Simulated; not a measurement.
In doubt: masses and optical values from hybrid runs of this build are listed as unsure (in some of the runs), which bears on the screening that GW takes from such a start.

LiBH4 (P6_3mc), computed twice by G0W0.

```yaml
crystal:
  lattice:
    - [4.20278, 0.00000, 0.00000]
    - [-2.10139, 3.63972, 0.00000]
    - [0.00000, 0.00000, 7.42012]
  atoms:
    - { symbol: Li, position: [0.33333, 0.66667, 0.11395] }
    - { symbol: Li, position: [0.66667, 0.33333, 0.61395] }
    - { symbol: B, position: [0.33333, 0.66667, 0.53560] }
    - { symbol: B, position: [0.66667, 0.33333, 0.03560] }
    - { symbol: H, position: [0.33333, 0.66667, 0.37128] }
    - { symbol: H, position: [0.66667, 0.33333, 0.87128] }
    - { symbol: H, position: [0.17516, 0.35032, 0.59138] }
    - { symbol: H, position: [0.64968, 0.82484, 0.59138] }
    - { symbol: H, position: [0.17516, 0.82484, 0.59138] }
    - { symbol: H, position: [0.82484, 0.64968, 0.09138] }
    - { symbol: H, position: [0.35032, 0.17516, 0.09138] }
    - { symbol: H, position: [0.82484, 0.17516, 0.09138] }
```

The cell and positions are those that the Materials Project relaxed with its own functionals (PBE, PBE+U or r2SCAN), kept fixed. PAW set soft_2, made with PBE.

The first (start HSE06, 6×6×2 mesh, 473 empty bands, screening to 150 eV; 1 × NVIDIA H100 80GB HBM3 (shared by 3 runs) with 3 threads of AMD EPYC 7R13 (Zen 3), shared host) gave, on its mesh: starting gap 8.08 eV, G0W0 gap 10.32 eV, RPA ε∞ (mean) 2.04, 43 s.

The second gave: starting gap 6.83 eV, G0W0 gap 9.69 eV, RPA ε∞ (mean) 2.22, 39 s.

Q: What was changed in the input? Choose among start, files, mesh, bands and cutoff, frequency model or another key.

Changed: start from HSE06 to PBE and frequency model from contour deformation to plasmon pole. A jump of this size in the start, with ε∞ moving the other way, marks another functional. Other changes could give like numbers; this is the one that was made.

Limits: not at the basis limit; coarse k mesh.

[Paths, hosts, dates, memory and timing lines, banners, echoed tables and standing remarks are left out of the program output.]

[Logs are printed without paths, hosts, clocks, repeated set-up lines and the standing remarks that a program may print on its own settings, such as how far it seeks lower states.]

[Runs of the session that timed out or met a known fault of the program may be left out.]

[Cells called generated may have been cut or substituted from an entry of the Crystallography Open Database or the Materials Project.]

[Hosts, paths, dates, database ids (printed as entryN), source tags and the programs' standing remarks are cut or masked in the printed files.]
